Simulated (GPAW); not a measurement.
**LiBr: convergence and level of theory in optics**

Settings are changed, step by step, from a base run on LiBr.

Method: DFT, LDA, plane-wave PAW (GPAW data sets), scalar-relativistic, RPA, optical limit, in GPAW 26.7.0.

## 1. The starting structure

The structure is cubic, space group Fm-3m (No. 225). The conventional cell has a = 5.501 Å, b = 5.501 Å, c = 5.501 Å, α = 90.00°, β = 90.00°, γ = 90.00°. Nearest to Br lie 6 Li at 2.75 Å. Nearest to Li lie 6 Br at 2.75 Å. Farther neighbours and most contacts between anions are not listed.

Structure file:

```
Br Li
1.0
     0.00000    2.75065    2.75065
     2.75065    0.00000    2.75065
     2.75065    2.75065    0.00000
Br Li
1 1
Direct
  0.50000 0.50000 0.50000
  0.00000 0.00000 0.00000
```

## 2. Ground state

First the ground state: is it a metal or has it a gap?

This step: DFT, LDA, plane-wave PAW (GPAW data sets), scalar-relativistic, ground state (GPAW 26.7.0).

gs.py

```python
from ase import Atoms
from ase.dft.bandgap import bandgap
from gpaw import GPAW, PW, FermiDirac

atoms = Atoms(['Br', 'Li'],
              cell=[[0.000000000000, 2.750650000000, 2.750650000000],
                    [2.750650000000, 0.000000000000, 2.750650000000],
                    [2.750650000000, 2.750650000000, 0.000000000000]],
              scaled_positions=[[0.500000000000, 0.500000000000, 0.500000000000],
                                [0.000000000000, 0.000000000000, 0.000000000000]],
              pbc=[True, True, True])
atoms.calc = GPAW(mode=PW(450), xc='LDA', kpts={'size': (7, 7, 7), 'gamma': True},
                  occupations=FermiDirac(0.05), maxiter=150, txt='gs.txt')
print('energy (eV)', atoms.get_potential_energy())
print('Fermi level (eV)', atoms.calc.get_fermi_level())
print('valence electrons', atoms.calc.get_number_of_electrons())
print('gap (eV)', bandgap(atoms.calc, output=None)[0])
print('direct gap (eV)', bandgap(atoms.calc, direct=True, output=None)[0])
atoms.calc.write('gs.gpw')
```

Run with:

```sh
> OMP_NUM_THREADS=1 python gs.py
```

Numbers of over 12 decimals in the logs are rounded to 6 here.

The log of the run:

```text
__  _  _
 | _ |_)|_||  |
 |__||  | ||/\| - 26.7.0

Versions:
  Python: 3.12.14
  ASE:    3.29.0
  Numpy:  2.5.5
  Scipy:  1.18.1
  Libxc:  7.0.0

Input parameters:
  mode=PW(ecut=450.000000),
  kpts=MonkhorstPack(size=(7, 7, 7), gamma=True),
  maxiter=150,
  occupations=Occupations(name='fermi-dirac', width=0.05, fixmagmom=False),
  xc=XC(name='LDA')

Diagonalizing LCAO Hamiltonian
Converting LCAO to pw mode

[...]
|          1 |         0.596 |     2.000 |
|          2 |         0.596 |     2.000 |
[...]
|          6 |        12.596 |     0.000 |
|          7 |        12.596 |     0.000 |

Gap: 4.648 eV
Transition (v -> c):
  (s=0, k=0, n=3, [0.00, 0.00, 0.00]) -> (s=0, k=0, n=4, [0.00, 0.00, 0.00])
No difference between direct/indirect transitions

--- standard output ---
energy (eV) -7.298483
Fermi level (eV) 2.834382
valence electrons 8.0
gap (eV) 4.648223
direct gap (eV) 4.648223
[key lines of the parts left out:]
Converged in 7 steps
Free energy:      -7.298483
dipole moment: (-3.189780, -3.189780, -3.189780)  # |e|*Ang
```

It took 2.9 s on 1 thread of Arm Neoverse V1, shared host; peak memory 0.12 GiB.

Numbers from this step:

* energy: -7.298 eV
* Fermi energy: 2.834 eV
* gap on the k-mesh: 4.648 eV
* direct gap on the mesh: 4.648 eV
* electrons: 8

There is a gap, 4.65 eV on this mesh (points off the mesh can give less), so no carriers' term is needed.

## 3. Bands for the response

The response needs many more empty bands than the density does.

This step: DFT, LDA, plane-wave PAW (GPAW data sets), scalar-relativistic, bands at fixed density (GPAW 26.7.0).

nscf.py

```python
from ase.dft.bandgap import bandgap
from gpaw import GPAW, FermiDirac

calc = GPAW('gs.gpw').fixed_density(kpts={'size': (16, 16, 16), 'gamma': True}, nbands=32, convergence={'bands': 26},
                                    occupations=FermiDirac(0.001), txt='nscf.txt')
print('gap (eV)', bandgap(calc, output=None)[0])
print('direct gap (eV)', bandgap(calc, direct=True, output=None)[0])
print('top band over the Fermi level (eV)', min(calc.get_eigenvalues(kpt=k)[25] for k in range(len(calc.get_ibz_k_points()))) - calc.get_fermi_level())
calc.write('full.gpw', mode='all')
```

Run with:

```sh
> OMP_NUM_THREADS=1 python nscf.py
```

The log of the run:

```text
Diagonalizing LCAO Hamiltonian
Converting LCAO to pw mode
convergence criteria:
- Maximum integral of absolute [eigenst]ate change: 4e-08 eV^2 / valence electron
maximum number of iterations: 150

SCF iterations
|iter     |      energy | eigst |  dens |
|iter:   1||             | +3.45 |       |
|iter:   2||             | +1.76 |       |
|iter:   3||             | -0.58 |       |
[...]
|iter:   7||             | -6.20 |       |
|iter:   8||             | -7.16 |       |
|iter:   9||             | -7.72c|       |
SCF steps: 9
  __  _  _
 | _ |_)|_||  |
 |__||  | ||/\| - 26.7.0

Versions:
  Python: 3.12.14
  ASE:    3.29.0
  Numpy:  2.5.5
  Scipy:  1.18.1
  Libxc:  7.0.0

Input parameters:
  mode=PW(ecut=450.000000),
  convergence={'bands': 26},
  gpts=array([20, 20, 20]),
  kpts=MonkhorstPack(size=(16, 16, 16), gamma=True),
  maxiter=150,
  nbands=32,
  occupations=Occupations(name='fermi-dirac', width=0.001, fixmagmom=False),
  parallel={},
  xc=XC(name='LDA')

--- standard output ---
gap (eV) 4.641924
direct gap (eV) 4.648223
top band over the Fermi level (eV) 29.819348
```

Elapsed: 55 s, on 1 thread; peak memory 0.22 GiB.

Numbers from this step:

```
gap on the k-mesh : 4.642 eV
```

## 4. Dielectric function, RPA

Transitions between filled and empty bands, summed over the zone, give the optical response, so mesh, band count and broadening shape it.

The induced potential is part of this response.

This step: DFT, LDA, plane-wave PAW (GPAW data sets), scalar-relativistic, RPA, optical limit (GPAW 26.7.0).

df.py

```python
from gpaw.response.df import DielectricFunction

df = DielectricFunction('full.gpw', frequencies={'type': 'nonlinear', 'domega0': 0.03, 'omega2': 8},
                        ecut=50,
                        eta=0.1,
                        nbands=26,
                        txt='df.txt')
for direction in ['x']:
    df.get_dielectric_function(xc='RPA', direction=direction, filename=f'df_{direction}.csv')
```

Run with:

```sh
> OMP_NUM_THREADS=1 python df.py
```

The log of the run:

```text
Using integrator: PointIntegrator
NonLinearFrequencyDescriptor(from 0.000 to 51.018 eV, 468 points)
Nonperiodic BCs:  [False False False]
Using integrator: PointIntegrator
NonLinearFrequencyDescriptor(from 0.000 to 51.018 eV, 468 points)
Nonperiodic BCs:  [False False False]

Calculating chi0 body with:
    Ground state adapter containing:
    Number of spins: 1
    Number of kpoints: 4096
    Number of irreducible kpoints: 145
    Number of completely occupied states: 4
    Number of partially occupied states: 4

    Linear response parametrization:
    q_c: [0.0, 0.0, 0.0]
[...]
Calculating chi0 optical extensions with:
    Ground state adapter containing:
    Number of spins: 1
    Number of kpoints: 4096
    Number of irreducible kpoints: 145
    Number of completely occupied states: 4
    Number of partially occupied states: 4

    Linear response parametrization:
    Number of frequency points: 468
    Planewave cutoff: 50.0
    Number of bands: 26
    Number of planewaves: 27
    Broadening (eta): 0.1
Integrating chi0 head and wings.

Symmetries of q_c:
    Direct symmetries (Uq -> q): 48
    Indirect symmetries (TUq -> q): 0
In total 48 allowed symmetries.

145 groups of equivalent kpoints. 96.4599609375% reduction.

Integral kind: spectral function wings
```

Wall time 7.8 s (1 thread); peak memory 0.19 GiB.

Numbers from this step:

| Item | Value |
| --- | --- |
| electronic dielectric constant ε∞, mean over x, y and z (by symmetry where fewer were run) | 3.269 |
| main peak of Im epsilon, first axis | 7.486 eV |

The Im ε, E ∥ x has structure finer than the step of the table below, so its rows give means over 0.5 eV, whole bins alone (the curve runs from 0 to 19.9 eV). Peaks (eV: height): 6.28: 4.53, 6.76: 4.98, 7.50: 6.84, 8.89: 4.12.

Values under the direct gap are tails of Lorentzian lines. The Im ε, E ∥ x by photon energy; means over each step:

photon energy (eV), Im ε, E ∥ x and a bar:
```
      0.5       0.00 
      1.0       0.01 
      1.5       0.01 
      2.0       0.02 
      2.5       0.02 
      3.0       0.03 
      3.5       0.05 
      4.0       0.08 
      4.5       0.19 #
      5.0       0.69 ####
      5.5       1.62 #########
      6.0       3.87 #####################
      6.5       3.89 #####################
      7.0       4.11 #######################
      7.5       5.46 ##############################
      8.0       3.17 #################
      8.5       3.66 ####################
      9.0       3.92 ######################
      9.5       3.71 ####################
     10.0       3.24 ##################
     10.5       3.35 ##################
     11.0       3.21 ##################
     11.5       2.61 ##############
     12.0       2.40 #############
     12.5       1.48 ########
     13.0       0.99 #####
     13.5       0.79 ####
     14.0       0.72 ####
     14.5       0.65 ####
     15.0       0.57 ###
     15.5       0.62 ###
     16.0       0.52 ###
     16.5       0.51 ###
     17.0       0.53 ###
     17.5       0.45 ##
     18.0       0.48 ###
     18.5       0.48 ###
     19.0       0.52 ###
     19.5       0.60 ###
```

## 5. Local-field cutoff, 100 eV

The size of the dielectric matrix is changed.

Edit df.py of step 4 so:

```diff
@@ -3,3 +3,3 @@
 df = DielectricFunction('full.gpw', frequencies={'type': 'nonlinear', 'domega0': 0.03, 'omega2': 8},
-                        ecut=50,
+                        ecut=100,
                         eta=0.1,
```

Run with:

```sh
> OMP_NUM_THREADS=1 python df.py
```

The log of the run:

```text
Using integrator: PointIntegrator
NonLinearFrequencyDescriptor(from 0.000 to 51.018 eV, 468 points)
Nonperiodic BCs:  [False False False]
Using integrator: PointIntegrator
NonLinearFrequencyDescriptor(from 0.000 to 51.018 eV, 468 points)
Nonperiodic BCs:  [False False False]

Calculating chi0 body with:
    Ground state adapter containing:
    Number of spins: 1
    Number of kpoints: 4096
    Number of irreducible kpoints: 145
    Number of completely occupied states: 4
    Number of partially occupied states: 4

    Linear response parametrization:
    q_c: [0.0, 0.0, 0.0]
[...]
Calculating chi0 optical extensions with:
    Ground state adapter containing:
    Number of spins: 1
    Number of kpoints: 4096
    Number of irreducible kpoints: 145
    Number of completely occupied states: 4
    Number of partially occupied states: 4

    Linear response parametrization:
    Number of frequency points: 468
    Planewave cutoff: 100.0
    Number of bands: 26
    Number of planewaves: 113
    Broadening (eta): 0.1
Integrating chi0 head and wings.

Symmetries of q_c:
    Direct symmetries (Uq -> q): 48
    Indirect symmetries (TUq -> q): 0
In total 48 allowed symmetries.

145 groups of equivalent kpoints. 96.4599609375% reduction.

Integral kind: spectral function wings
```

The job ended after 11 s (1 thread; peak memory 0.45 GiB).

Read-outs, printed or worked out from the files:

```
electronic dielectric constant ε∞, mean over x, y and z (by symmetry where fewer were run) : 3.245
main peak of Im epsilon, first axis                                                        : 7.500 eV
```

The Im ε has structure finer than the step of the table below, so its rows give means over 0.5 eV, whole bins alone (the curve runs from 0 to 19.9 eV). Peaks (eV: height): base run 6.28: 4.53, 6.76: 4.98, 7.50: 6.84, 8.89: 4.12; local-field cutoff, 100 eV 6.28: 4.29, 6.76: 4.84, 7.50: 6.98, 8.89: 4.21.

The runs together. Im ε against photon energy; means over each step:

| photon energy (eV) | base run | local-field cutoff, 100 eV |
| --- | --- | --- |
| 0.5 | 0.00359 | 0.00349 |
| 1.0 | 0.00742 | 0.00720 |
| 1.5 | 0.0118 | 0.0114 |
| 2.0 | 0.0170 | 0.0164 |
| 2.5 | 0.0237 | 0.0229 |
| 3.0 | 0.0331 | 0.0319 |
| 3.5 | 0.0478 | 0.0457 |
| 4.0 | 0.0754 | 0.0714 |
| 4.5 | 0.187 | 0.174 |
| 5.0 | 0.691 | 0.627 |
| 5.5 | 1.62 | 1.44 |
| 6.0 | 3.87 | 3.54 |
| 6.5 | 3.89 | 3.70 |
| 7.0 | 4.11 | 4.05 |
| 7.5 | 5.46 | 5.57 |
| 8.0 | 3.17 | 3.37 |
| 8.5 | 3.66 | 3.76 |
| 9.0 | 3.92 | 3.99 |
| 9.5 | 3.71 | 3.71 |
| 10.0 | 3.24 | 3.25 |
| 10.5 | 3.35 | 3.36 |
| 11.0 | 3.21 | 3.23 |
| 11.5 | 2.61 | 2.66 |
| 12.0 | 2.40 | 2.45 |
| 12.5 | 1.48 | 1.50 |
| 13.0 | 0.991 | 0.986 |
| 13.5 | 0.792 | 0.781 |
| 14.0 | 0.719 | 0.714 |
| 14.5 | 0.654 | 0.652 |
| 15.0 | 0.569 | 0.567 |
| 15.5 | 0.619 | 0.618 |
| 16.0 | 0.525 | 0.524 |
| 16.5 | 0.511 | 0.510 |
| 17.0 | 0.530 | 0.532 |
| 17.5 | 0.452 | 0.452 |
| 18.0 | 0.478 | 0.478 |
| 18.5 | 0.477 | 0.477 |
| 19.0 | 0.522 | 0.524 |
| 19.5 | 0.596 | 0.600 |

ε∞ goes from 3.27 to 3.24 and the main peak hardly moves (7.486 to 7.500 eV), at about the same cost with the bands' step included (this step alone took 11 s, against 7.8 s).

## 6. Fewer bands

Transitions reach only as high as the empty bands summed, and the bands left out also lower the static response.

df.py

```python
from gpaw.response.df import DielectricFunction

df = DielectricFunction('full.gpw', frequencies={'type': 'nonlinear', 'domega0': 0.03, 'omega2': 8},
                        ecut=50,
                        eta=0.1,
                        nbands=11,
                        txt='df.txt')
for direction in ['x']:
    df.get_dielectric_function(xc='RPA', direction=direction, filename=f'df_{direction}.csv')
```

Run with:

```sh
> OMP_NUM_THREADS=1 python df.py
```

The log of the run:

```text
Using integrator: PointIntegrator
NonLinearFrequencyDescriptor(from 0.000 to 31.274 eV, 399 points)
Nonperiodic BCs:  [False False False]
Using integrator: PointIntegrator
NonLinearFrequencyDescriptor(from 0.000 to 31.274 eV, 399 points)
Nonperiodic BCs:  [False False False]

Calculating chi0 body with:
    Ground state adapter containing:
    Number of spins: 1
    Number of kpoints: 4096
    Number of irreducible kpoints: 145
    Number of completely occupied states: 4
    Number of partially occupied states: 4

    Linear response parametrization:
    q_c: [0.0, 0.0, 0.0]
[...]
Calculating chi0 optical extensions with:
    Ground state adapter containing:
    Number of spins: 1
    Number of kpoints: 4096
    Number of irreducible kpoints: 145
    Number of completely occupied states: 4
    Number of partially occupied states: 4

    Linear response parametrization:
    Number of frequency points: 399
    Planewave cutoff: 50.0
    Number of bands: 11
    Number of planewaves: 27
    Broadening (eta): 0.1
Integrating chi0 head and wings.

Symmetries of q_c:
    Direct symmetries (Uq -> q): 48
    Indirect symmetries (TUq -> q): 0
In total 48 allowed symmetries.

145 groups of equivalent kpoints. 96.4599609375% reduction.

Integral kind: spectral function wings
```

Wall time 4.8 s (1 thread); peak memory 0.19 GiB.

Read-outs, printed or worked out from the files:

* electronic dielectric constant ε∞, mean over x, y and z (by symmetry where fewer were run): 3.251
* main peak of Im epsilon, first axis: 7.488 eV

The runs together. The Im ε by photon energy; read off at these points:

| photon energy (eV) | base run | fewer bands |
| --- | --- | --- |
| 0.00 | 0 | 0 |
| 0.50 | 0.00359 | 0.00357 |
| 1.00 | 0.00740 | 0.00736 |
| 1.50 | 0.0117 | 0.0116 |
| 2.00 | 0.0169 | 0.0168 |
| 2.50 | 0.0236 | 0.0235 |
| 3.00 | 0.0329 | 0.0327 |
| 3.50 | 0.0473 | 0.0471 |
| 4.00 | 0.0738 | 0.0734 |
| 4.50 | 0.160 | 0.160 |
| 5.00 | 0.688 | 0.690 |
| 5.50 | 1.31 | 1.31 |
| 6.00 | 4.01 | 4.01 |
| 6.28 | 4.52 | 4.51 |
| 6.50 | 3.21 | 3.20 |
| 6.76 | 4.96 | 4.92 |
| 7.00 | 3.70 | 3.65 |
| 7.50 | 6.80 | 6.65 |
| 8.00 | 3.22 | 3.13 |
| 8.50 | 3.61 | 3.33 |
| 8.89 | 4.12 | 3.82 |
| 9.00 | 3.81 | 3.52 |
| 9.50 | 3.56 | 3.29 |
| 10.00 | 3.16 | 3.10 |
| 10.50 | 3.43 | 3.30 |
| 11.00 | 3.24 | 3.35 |
| 11.50 | 2.54 | 2.89 |
| 12.00 | 2.48 | - |
| 12.50 | 1.51 | - |
| 13.00 | 0.985 | - |
| 13.50 | 0.759 | - |
| 14.00 | 0.688 | - |
| 14.50 | 0.626 | - |
| 15.00 | 0.570 | - |
| 15.50 | 0.626 | - |
| 16.00 | 0.496 | - |
| 16.50 | 0.494 | - |
| 17.00 | 0.524 | - |
| 17.50 | 0.411 | - |
| 18.00 | 0.467 | - |
| 18.50 | 0.461 | - |
| 19.00 | 0.536 | - |
| 19.50 | 0.602 | - |

ε∞ goes from 3.27 to 3.25 and the main peak stays at 7.49 eV, at about the same cost with the bands' step included (this step alone took 4.8 s, against 7.8 s).

## 7. Bootstrap kernel with scissors of 2 eV

A long-range kernel whose strength is iterated with ε.

This step: DFT, LDA, plane-wave PAW (GPAW data sets), scalar-relativistic, linear-response TDDFT with the bootstrap kernel, optical limit (GPAW 26.7.0).

df.py

```python
from gpaw.response.df import DielectricFunction

df = DielectricFunction('full.gpw', frequencies={'type': 'nonlinear', 'domega0': 0.03, 'omega2': 8},
                        ecut=50,
                        eta=0.1,
                        nbands=26,
                        eshift=2,
                        txt='df.txt')
for direction in ['x']:
    df.get_dielectric_function(xc='Bootstrap', direction=direction, filename=f'df_{direction}.csv')
```

Run with:

```sh
> OMP_NUM_THREADS=1 python df.py
```

The log of the run:

```text
Using integrator: PointIntegrator
NonLinearFrequencyDescriptor(from 0.000 to 51.018 eV, 468 points)
Nonperiodic BCs:  [False False False]
Using integrator: PointIntegrator
NonLinearFrequencyDescriptor(from 0.000 to 51.018 eV, 468 points)
Nonperiodic BCs:  [False False False]

Calculating chi0 body with:
    Ground state adapter containing:
    Number of spins: 1
    Number of kpoints: 4096
    Number of irreducible kpoints: 145
    Number of completely occupied states: 4
    Number of partially occupied states: 4

    Linear response parametrization:
    q_c: [0.0, 0.0, 0.0]
[...]
Calculating chi0 optical extensions with:
    Ground state adapter containing:
    Number of spins: 1
    Number of kpoints: 4096
    Number of irreducible kpoints: 145
    Number of completely occupied states: 4
    Number of partially occupied states: 4

    Linear response parametrization:
    Number of frequency points: 468
    Planewave cutoff: 50.0
    Number of bands: 26
    Number of planewaves: 27
    Broadening (eta): 0.1
Integrating chi0 head and wings.

Symmetries of q_c:
    Direct symmetries (Uq -> q): 48
    Indirect symmetries (TUq -> q): 0
In total 48 allowed symmetries.

145 groups of equivalent kpoints. 96.4599609375% reduction.

Integral kind: spectral function wings
```

It took 7.8 s on 1 thread; peak memory 0.19 GiB.

This step gave:

* electronic dielectric constant ε∞, mean over x, y and z (by symmetry where fewer were run): 3.480
* main peak of Im epsilon, first axis: 7.638 eV

The Im ε has structure finer than the step of the table below, so its rows give means over 1 eV, whole bins alone (the curve runs from 0 to 19.9 eV). Peaks (eV: height): base run 6.3: 4.53, 6.8: 4.98, 7.5: 6.84, 8.9: 4.12; bootstrap kernel with scissors of 2 eV 7.6: 13.4, 8.6: 7.67, 9.3: 6.78.

The runs together. Im ε against photon energy; means over each step:

| photon energy (eV) | base run | bootstrap kernel with scissors of 2 eV |
| --- | --- | --- |
| 1 | 0.00748 | 0.00629 |
| 2 | 0.0172 | 0.0138 |
| 3 | 0.0338 | 0.0244 |
| 4 | 0.0819 | 0.0424 |
| 5 | 0.690 | 0.0818 |
| 6 | 3.42 | 0.238 |
| 7 | 4.50 | 3.39 |
| 8 | 3.72 | 9.21 |
| 9 | 3.83 | 6.17 |
| 10 | 3.40 | 3.35 |
| 11 | 3.14 | 3.46 |
| 12 | 2.24 | 2.65 |
| 13 | 1.03 | 2.11 |
| 14 | 0.718 | 1.36 |
| 15 | 0.592 | 0.679 |
| 16 | 0.543 | 0.549 |
| 17 | 0.512 | 0.489 |
| 18 | 0.470 | 0.465 |
| 19 | 0.518 | 0.455 |

ε∞ goes from 3.27 to 3.48 and the main peak goes from 7.49 to 7.64 eV, at about the same cost with the bands' step included (this step alone took 7.8 s, against 7.8 s). Kernel and scissors change together here, so their effects are mixed.

(Part 1 of 2 ends here.)

[Machine, clock and banner lines and Python warnings are left out of the logs.]

[Logs are printed without paths, hosts, clocks, repeated set-up lines and the standing remarks that a program may print on its own settings, such as how far it seeks lower states.]

[Hosts, paths, dates, database ids (printed as entryN), source tags and the programs' standing remarks are cut or masked in the printed files.]
